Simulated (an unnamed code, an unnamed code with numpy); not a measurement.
# GaN: band edges against volume, part 2 of 2

How do the gap and the masses of GaN follow its volume? The cell was relaxed beforehand at this level; its volume lies 0.5 % over that of the starting entry.

unnamed code; DFT r2SCAN, scalar-relativistic, plane waves, PAW; PAW set soft_1.

So far, gap on the ground-state mesh (eV): step 2 (tight relaxation) 2.35; step 6 (band edges, V/V0 = 0.98) 2.49; step 8 (band edges, V/V0 = 1.02) 2.21; step 10 (band edges, V/V0 = 0.96) 2.64; step 12 (band edges, V/V0 = 1.04) 2.08.

The database entry behind the starting cell differs from later determinations by our own check (about 0.3 % short, ideal inner coordinate), so it need not match the best structure at ambient conditions.

**14. Band edges, V/V0 = 0.94**

input.yaml reads:

```yaml
crystal:
  lattice:
    - [3.1180084601, 0.0, 0.0]
    - [-1.55900423, 2.7002745356, 0.0]
    - [0.0, 0.0, 5.0783654129]
  atoms:
    - { symbol: Ga, position: [0.3333333333, 0.6666666667, -0.0007859875] }
    - { symbol: Ga, position: [0.6666666667, 0.3333333333, 0.4992140125] }
    - { symbol: "N", position: [0.3333333333, 0.6666666667, 0.3757859875] }
    - { symbol: "N", position: [0.6666666667, 0.3333333333, 0.8757859875] }
kpoints:
  mp_grid: { grid: [9, 9, 4] }
hamiltonian:
  xc: r2scan
  pseudopotentials: { kind: paw, paw: { folder: soft_1 } }
scf:
  occupations: { method: gaussian, width: 0.01 }
  n_extra_bands: 10
output:
  eigenvalues: true
  eigenstates:
    kpoints:
      - [0.0, 0.0, 0.0]
      - [0.003969972, -0.001984986, 0.0]
      - [0.0, 0.003438096, 0.0]
      - [0.0, 0.0, 0.006465976]
      - [0.002807194, 0.001027504, 0.0]
      - [0.002807194, -0.003834698, 0.0]
      - [0.002807194, -0.001403597, 0.004572135]
      - [0.002807194, -0.001403597, -0.004572135]
      [... 98 more points cut here ...]
basis:
  ecutwfc: 600.0
checkpoint:
  read: start.run
  write: ck
  compress: false
  write_wavefunctions: false
  write_every: 100000
```

Run with:

```sh
dft run input.yaml --threads 4 --pin off --max-ram 9216MiB --backend cpu --events-out ev --progress --plain --runs-dir out
```

Run time: 15 s. Hardware: 4 threads of Intel Xeon at 2.50GHz (Skylake/Cascade Lake), shared host; peak memory 0.52 GiB.

Principal masses from central differences at 0.008 and 0.03 1/Å; none where several bands meet, where no mass tensor could be fitted or where the gap at the point is too small for a parabola. Band extrema:

```
      band  point  k1  k2  k3  valleys in the zone  degeneracy  E - E_VBM (eV)  direct gap there (eV)  m1 (m_e)  m2 (m_e)  m3 (m_e)  DOS mass of one valley (m_e)  conductivity mass (m_e)  non-parabolicity (1/eV)
conduction      Γ   0   0   0                    1           1           2.784                  2.784     0.194     0.216     0.216                         0.209                    0.208                        -
   valence      Γ   0   0   0                    1           2               0                  2.784         -         -         -                             -                        -                        -
```

The gap is 2.784 eV, +431 meV against the first member of the series.

**15. Cell, V/V0 = 1.06**

The cell differs from the one that the last finished run ended in (a 3.118 → 3.246 Å, b 3.118 → 3.246 Å, c 5.078 → 5.285 Å).

input.yaml reads:

```yaml
crystal:
  lattice:
    - [3.2456140236, 0.0, 0.0]
    - [-1.6228070118, 2.8107841953, 0.0]
    - [0.0, 0.0, 5.285216656]
  atoms:
    - { symbol: Ga, position: [0.3333333333, 0.6666666667, -0.000889747] }
    - { symbol: Ga, position: [0.6666666667, 0.3333333333, 0.499110253] }
    - { symbol: "N", position: [0.3333333333, 0.6666666667, 0.375889747] }
    - { symbol: "N", position: [0.6666666667, 0.3333333333, 0.875889747] }
kpoints:
  mp_grid: { grid: [9, 9, 4] }
hamiltonian:
  xc: r2scan
  pseudopotentials: { kind: paw, paw: { folder: soft_1 } }
scf:
  occupations: { method: gaussian, width: 0.02 }
output:
  forces: true
  stress: true
  eigenvalues: true
basis:
  ecutwfc: 600.0
relax:
  adjacent_minimum: "off"
  f_tol: 0.001
  max_steps: 60
  cell: { stress_tol: 0.02, fix: [volume] }
```

The job ended after 35 s (4 threads; peak memory 0.5 GiB; 92 s of CPU time).

The pressure is -10.08 GPa.

**16. Band edges, V/V0 = 1.06**

input.yaml reads:

```yaml
crystal:
  lattice:
    - [3.2455567048, 0.0, 0.0]
    - [-1.6227783524, 2.8107345558, 0.0]
    - [0.0, 0.0, 5.2854033389]
  atoms:
    - { symbol: Ga, position: [0.3333333333, 0.6666666667, -0.0009734744] }
    - { symbol: Ga, position: [0.6666666667, 0.3333333333, 0.4990265256] }
    - { symbol: "N", position: [0.3333333333, 0.6666666667, 0.3759734744] }
    - { symbol: "N", position: [0.6666666667, 0.3333333333, 0.8759734744] }
kpoints:
  mp_grid: { grid: [9, 9, 4] }
hamiltonian:
  xc: r2scan
  pseudopotentials: { kind: paw, paw: { folder: soft_1 } }
scf:
  occupations: { method: gaussian, width: 0.01 }
  n_extra_bands: 10
output:
  eigenvalues: true
  eigenstates:
    kpoints:
      - [0.0, 0.0, 0.0]
      - [0.004132371, -0.002066186, 0.0]
      - [0.0, 0.003578738, 0.0]
      - [0.0, 0.0, 0.006729585]
      - [0.002922028, 0.001069536, 0.0]
      - [0.002922028, -0.003991564, 0.0]
      - [0.002922028, -0.001461014, 0.004758535]
      - [0.002922028, -0.001461014, -0.004758535]
      [... 98 more points cut here ...]
basis:
  ecutwfc: 600.0
checkpoint:
  read: start.run
  write: ck
  compress: false
  write_wavefunctions: false
  write_every: 100000
```

Elapsed: 17 s, on 4 threads; peak memory 0.51 GiB; 50 s of CPU time.

Principal masses from central differences at 0.008 and 0.03 1/Å; none where several bands meet, where no mass tensor could be fitted or where the gap at the point is too small for a parabola. Band extrema:

```
      band  point  k1  k2  k3  valleys in the zone  degeneracy  E - E_VBM (eV)  direct gap there (eV)  m1 (m_e)  m2 (m_e)  m3 (m_e)  DOS mass of one valley (m_e)  conductivity mass (m_e)  non-parabolicity (1/eV)
conduction      Γ   0   0   0                    1           1           1.946                  1.946     0.146     0.162     0.162                         0.156                    0.156                        -
   valence      Γ   0   0   0                    1           2               0                  1.946         -         -         -                             -                        -                        -
```

The gap is 1.946 eV, -406 meV against the first member of the series.

**17. Cell, V/V0 = 0.91**

The cell differs from the one that the last finished run ended in (a 3.246 → 3.085 Å, b 3.246 → 3.085 Å, c 5.285 → 5.023 Å).

input.yaml reads:

```yaml
crystal:
  lattice:
    - [3.084670027, 0.0, 0.0]
    - [-1.5423350135, 2.6714026057, 0.0]
    - [0.0, 0.0, 5.0231325371]
  atoms:
    - { symbol: Ga, position: [0.3333333333, 0.6666666667, -0.000889747] }
    - { symbol: Ga, position: [0.6666666667, 0.3333333333, 0.499110253] }
    - { symbol: "N", position: [0.3333333333, 0.6666666667, 0.375889747] }
    - { symbol: "N", position: [0.6666666667, 0.3333333333, 0.875889747] }
kpoints:
  mp_grid: { grid: [9, 9, 4] }
hamiltonian:
  xc: r2scan
  pseudopotentials: { kind: paw, paw: { folder: soft_1 } }
scf:
  occupations: { method: gaussian, width: 0.02 }
output:
  forces: true
  stress: true
  eigenvalues: true
basis:
  ecutwfc: 600.0
relax:
  adjacent_minimum: "off"
  f_tol: 0.001
  max_steps: 60
  cell: { stress_tol: 0.02, fix: [volume] }
```

It took 42 s on 4 threads; peak memory 0.54 GiB; 1.9 min of CPU time.

The pressure is 22.65 GPa.

**18. Band edges, V/V0 = 0.91**

input.yaml reads:

```yaml
crystal:
  lattice:
    - [3.0843511956, 0.0, 0.0]
    - [-1.5421755978, 2.6711264896, 0.0]
    - [0.0, 0.0, 5.0241710799]
  atoms:
    - { symbol: Ga, position: [0.3333333333, 0.6666666667, -0.0007326356] }
    - { symbol: Ga, position: [0.6666666667, 0.3333333333, 0.4992673644] }
    - { symbol: "N", position: [0.3333333333, 0.6666666667, 0.3757326356] }
    - { symbol: "N", position: [0.6666666667, 0.3333333333, 0.8757326356] }
kpoints:
  mp_grid: { grid: [9, 9, 4] }
hamiltonian:
  xc: r2scan
  pseudopotentials: { kind: paw, paw: { folder: soft_1 } }
scf:
  occupations: { method: gaussian, width: 0.01 }
  n_extra_bands: 10
output:
  eigenvalues: true
  eigenstates:
    kpoints:
      - [0.0, 0.0, 0.0]
      - [0.003927118, -0.001963559, 0.0]
      - [0.0, 0.003400984, 0.0]
      - [0.0, 0.0, 0.006396973]
      - [0.002776892, 0.001016413, 0.0]
      - [0.002776892, -0.003793305, 0.0]
      - [0.002776892, -0.001388446, 0.004523343]
      - [0.002776892, -0.001388446, -0.004523343]
      [... 98 more points cut here ...]
basis:
  ecutwfc: 600.0
checkpoint:
  read: start.run
  write: ck
  compress: false
  write_wavefunctions: false
  write_every: 100000
```

Run time: 15 s. Hardware: 4 threads; peak memory 0.52 GiB.

Principal masses from central differences at 0.008 and 0.03 1/Å; none where several bands meet, where no mass tensor could be fitted or where the gap at the point is too small for a parabola. Band extrema:

```
      band  point  k1  k2  k3  valleys in the zone  degeneracy  E - E_VBM (eV)  direct gap there (eV)  m1 (m_e)  m2 (m_e)  m3 (m_e)  DOS mass of one valley (m_e)  conductivity mass (m_e)  non-parabolicity (1/eV)
conduction      Γ   0   0   0                    1           1           3.009                  3.009     0.207      0.23      0.23                         0.222                    0.222                        -
   valence      Γ   0   0   0                    1           2               0                  3.009         -         -         -                             -                        -                        -
```

The gap is 3.009 eV, +656 meV against the first member of the series.

**19. Cell, V/V0 = 0.88**

The cell differs from the one that the last finished run ended in (a 3.084 → 3.050 Å, b 3.084 → 3.050 Å, c 5.024 → 4.967 Å).

input.yaml reads:

```yaml
crystal:
  lattice:
    - [3.0503930784, 0.0, 0.0]
    - [-1.5251965392, 2.6417178975, 0.0]
    - [0.0, 0.0, 4.9673153333]
  atoms:
    - { symbol: Ga, position: [0.3333333333, 0.6666666667, -0.000889747] }
    - { symbol: Ga, position: [0.6666666667, 0.3333333333, 0.499110253] }
    - { symbol: "N", position: [0.3333333333, 0.6666666667, 0.375889747] }
    - { symbol: "N", position: [0.6666666667, 0.3333333333, 0.875889747] }
kpoints:
  mp_grid: { grid: [9, 9, 4] }
hamiltonian:
  xc: r2scan
  pseudopotentials: { kind: paw, paw: { folder: soft_1 } }
scf:
  occupations: { method: gaussian, width: 0.02 }
output:
  forces: true
  stress: true
  eigenvalues: true
basis:
  ecutwfc: 600.0
relax:
  adjacent_minimum: "off"
  f_tol: 0.001
  max_steps: 60
  cell: { stress_tol: 0.02, fix: [volume] }
```

Run time: 38 s. Hardware: 4 threads; peak memory 0.54 GiB.

The pressure is 32.97 GPa.

**20. Band edges, V/V0 = 0.88**

input.yaml reads:

```yaml
crystal:
  lattice:
    - [3.0497841607, 0.0, 0.0]
    - [-1.5248920803, 2.6411905592, 0.0]
    - [0.0, 0.0, 4.9692990727]
  atoms:
    - { symbol: Ga, position: [0.3333333333, 0.6666666667, -0.0006564169] }
    - { symbol: Ga, position: [0.6666666667, 0.3333333333, 0.4993435831] }
    - { symbol: "N", position: [0.3333333333, 0.6666666667, 0.3756564169] }
    - { symbol: "N", position: [0.6666666667, 0.3333333333, 0.8756564169] }
kpoints:
  mp_grid: { grid: [9, 9, 4] }
hamiltonian:
  xc: r2scan
  pseudopotentials: { kind: paw, paw: { folder: soft_1 } }
scf:
  occupations: { method: gaussian, width: 0.01 }
  n_extra_bands: 10
output:
  eigenvalues: true
  eigenstates:
    kpoints:
      - [0.0, 0.0, 0.0]
      - [0.003883106, -0.001941553, 0.0]
      - [0.0, 0.003362868, 0.0]
      - [0.0, 0.0, 0.006327108]
      - [0.00274577, 0.001005022, 0.0]
      - [0.00274577, -0.003750792, 0.0]
      - [0.00274577, -0.001372885, 0.004473941]
      - [0.00274577, -0.001372885, -0.004473941]
      [... 98 more points cut here ...]
basis:
  ecutwfc: 600.0
checkpoint:
  read: start.run
  write: ck
  compress: false
  write_wavefunctions: false
  write_every: 100000
```

Run time: 14 s. Hardware: 4 threads; peak memory 0.51 GiB.

Principal masses from central differences at 0.008 and 0.03 1/Å; none where several bands meet, where no mass tensor could be fitted or where the gap at the point is too small for a parabola. Band extrema:

```
      band  point  k1  k2  k3  valleys in the zone  degeneracy  E - E_VBM (eV)  direct gap there (eV)  m1 (m_e)  m2 (m_e)  m3 (m_e)  DOS mass of one valley (m_e)  conductivity mass (m_e)  non-parabolicity (1/eV)
conduction      Γ   0   0   0                    1           1            3.24                   3.24      0.22     0.245     0.245                         0.237                    0.236                        -
   valence      Γ   0   0   0                    1           2               0                   3.24         -         -         -                             -                        -                        -
```

The gap is 3.240 eV, +887 meV against the first member of the series.

**21. The series**

This step: DFT r2SCAN, scalar-relativistic, plane waves, PAW; PAW set soft_1 (unnamed code with numpy post-processing).

Volume imposed, shape and ions relaxed. Series, by row:

```
V/V0  strain of the first free axis  strain of the second free axis  pressure (GPa)  volume (Å³/atom)  gap (eV)  VBM  CBM  electron conductivity mass (m_e)  hole conductivity mass (m_e)  next valence level below the top (eV)
0.88                              -                               -           32.97             10.01      3.24    Γ    Γ                             0.236                          1.43                                 0.0622
0.91                              -                               -           22.65             10.35     3.009    Γ    Γ                             0.222                          1.46                                 0.0538
0.94                              -                               -           13.87             10.69     2.784    Γ    Γ                             0.208                          1.49                                 0.0473
0.96                              -                               -            8.75             10.92     2.637    Γ    Γ                             0.199                          1.51                                 0.0428
0.98                              -                               -            4.14             11.14     2.494    Γ    Γ                             0.191                          1.52                                 0.0389
   1                              -                               -               0             11.37     2.352    Γ    Γ                             0.182                          1.54                                  0.036
1.02                              -                               -           -3.72              11.6     2.214    Γ    Γ                             0.173                          1.55                                 0.0333
1.04                              -                               -           -7.07             11.83     2.079    Γ    Γ                             0.164                          1.57                                   0.03
1.06                              -                               -          -10.08             12.05     1.946    Γ    Γ                             0.156                          1.58                                 0.0273
```

**22. What came out**

```
V/V0 = 0.88 : gap 3.240 eV, electron conductivity mass 0.236 mₑ, pressure 33.0 GPa
V/V0 = 0.91 : gap 3.009 eV, electron conductivity mass 0.222 mₑ, pressure 22.6 GPa
V/V0 = 0.94 : gap 2.784 eV, electron conductivity mass 0.208 mₑ, pressure 13.9 GPa
V/V0 = 0.96 : gap 2.637 eV, electron conductivity mass 0.199 mₑ, pressure 8.8 GPa
V/V0 = 0.98 : gap 2.494 eV, electron conductivity mass 0.191 mₑ, pressure 4.1 GPa
V/V0 = 1    : gap 2.352 eV, electron conductivity mass 0.182 mₑ, pressure 0.0 GPa
V/V0 = 1.02 : gap 2.214 eV, electron conductivity mass 0.173 mₑ, pressure -3.7 GPa
V/V0 = 1.04 : gap 2.079 eV, electron conductivity mass 0.164 mₑ, pressure -7.1 GPa
V/V0 = 1.06 : gap 1.946 eV, electron conductivity mass 0.156 mₑ, pressure -10.1 GPa
```

In words: A parabola through the 5 volumes nearest rest with the conduction minimum at Γ gives dE_g/dlnV = -6.98 eV at V/V0 = 1, and the pressures give a bulk modulus of 197 GPa there, so the gap moves by 35 meV/GPa. The structure type is kept, and no dislocations or phase changes relieve the strain. Masses in the series are curvatures where the edge is a single band and thermal averages where it is degenerate or crowded, so they are not all alike in kind. Semilocal functionals usually give gaps that are too small, and light masses that are too light along with them. Spin–orbit coupling is left out, which can shift and split bands of the heavier elements. The PAW files were made for PBE, whichever functional acts on the valence electrons.

[Launcher and loader lines and one remark on files are left out of these logs.]

[Logs are printed without paths, hosts, clocks, repeated set-up lines and the standing remarks that a program may print on its own settings, such as how far it seeks lower states.]

[Hosts, paths, dates, database ids (printed as entryN), source tags and the programs' standing remarks are cut or masked in the printed files.]
